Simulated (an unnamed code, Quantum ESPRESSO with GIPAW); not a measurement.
# KNbF6: which site gives which 19F line?

The values are calculated: DFT, PBEsol, plane-wave PAW (pslibrary 1.0.0 recipes), scalar-relativistic, GIPAW shieldings (Quantum ESPRESSO with GIPAW, a patched development version). Shieldings are without the macroscopic shape term, which is common to all sites.

```
Nb K F
1.0
     5.23909    0.00000    0.00000
     0.00000    5.23909    0.00000
     0.00000    0.00000    9.69663
Nb K F
2 2 12
Direct
  0.00000 0.00000 0.75000
  0.00000 0.00000 0.25000
  0.50000 0.50000 0.50000
  0.50000 0.50000 0.00000
  0.25813 0.25813 0.75000
  0.74187 0.25813 0.25000
  0.74187 0.74187 0.75000
  0.25813 0.74187 0.25000
  0.18292 0.18276 0.38785
  0.18276 0.81708 0.61215
  0.81708 0.81724 0.38785
  0.81724 0.18292 0.61215
  0.81708 0.18276 0.88785
  0.81724 0.81708 0.11215
  0.18292 0.81724 0.88785
  0.18276 0.18292 0.11215
```

The cell is an entry of the Crystallography Open Database; it need not be the form that is stable at ambient conditions. The coordinates shown are those after relaxation (atoms and cell relaxed).

The F sites:

| site | atom no. | atoms in cell | site symmetry | surroundings | bonds (Å) |
| --- | --- | --- | --- | --- | --- |
| F(1) | 5 | 4 | m2m | bound to NbK2 | 1.91 to 3.01 |
| F(2) | 9 | 8 | m | bound to NbK | 1.90 to 2.59 |

The lines to be assigned:

| line | σ_iso (ppm) | relative area | span (ppm) | skew |
| --- | --- | --- | --- | --- |
| A | 12.3 | 1 | 380.7 | 0.97 |
| B | 0.9 | 2 | 402.4 | 0.98 |

Simulated spectrum: 19F MAS at 60 kHz, 9.4 T (376.7 MHz), lines broadened by 2 ppm; the axis counts ppm from the isotropic position of the most shielded site, as −Δσ; rigid lattice, with dipolar and J couplings left out. Lines over 1.5 % of the strongest (ppm: area): 329.9: 0.02, 170.7: 0.27, 159.3: 0.12, 11.4: 1.00, 0.0: 0.52, -147.9: 0.16, -159.3: 0.08, -307.1: 0.07, -318.5: 0.03.

**Question.** Which site gives which line?

The calculated assignment is A is F(1) (bound to NbK2); B is F(2) (bound to NbK). The areas settle A and B, whose multiplicities are unique.

Measured cost of this study's runs, whether or not they are used above (PBEsol, KNbF6, 16 atoms, k-mesh 4×4×3, cutoff 55 Ry), all on 4 MPI ranks of Arm Neoverse V1, shared host:

| program | run | wall time |
| --- | --- | --- |
| Quantum ESPRESSO's pw.x | SCF | 93 s |
| Quantum ESPRESSO's gipaw.x | NMR shieldings | 14 min |

Each time is that of one step. Some steps read the files of earlier runs, which need not all be listed here.

[Banner, clock, file and message-heading lines were taken out of the pw.x and gipaw.x logs.]

[Logs are printed without paths, hosts, clocks, repeated set-up lines and the standing remarks that a program may print on its own settings, such as how far it seeks lower states.]

[Hosts, paths, dates, database ids (printed as entryN), source tags and the programs' standing remarks are cut or masked in the printed files.]

[This study's Quantum ESPRESSO runs used a patched development version (8.0dev).]
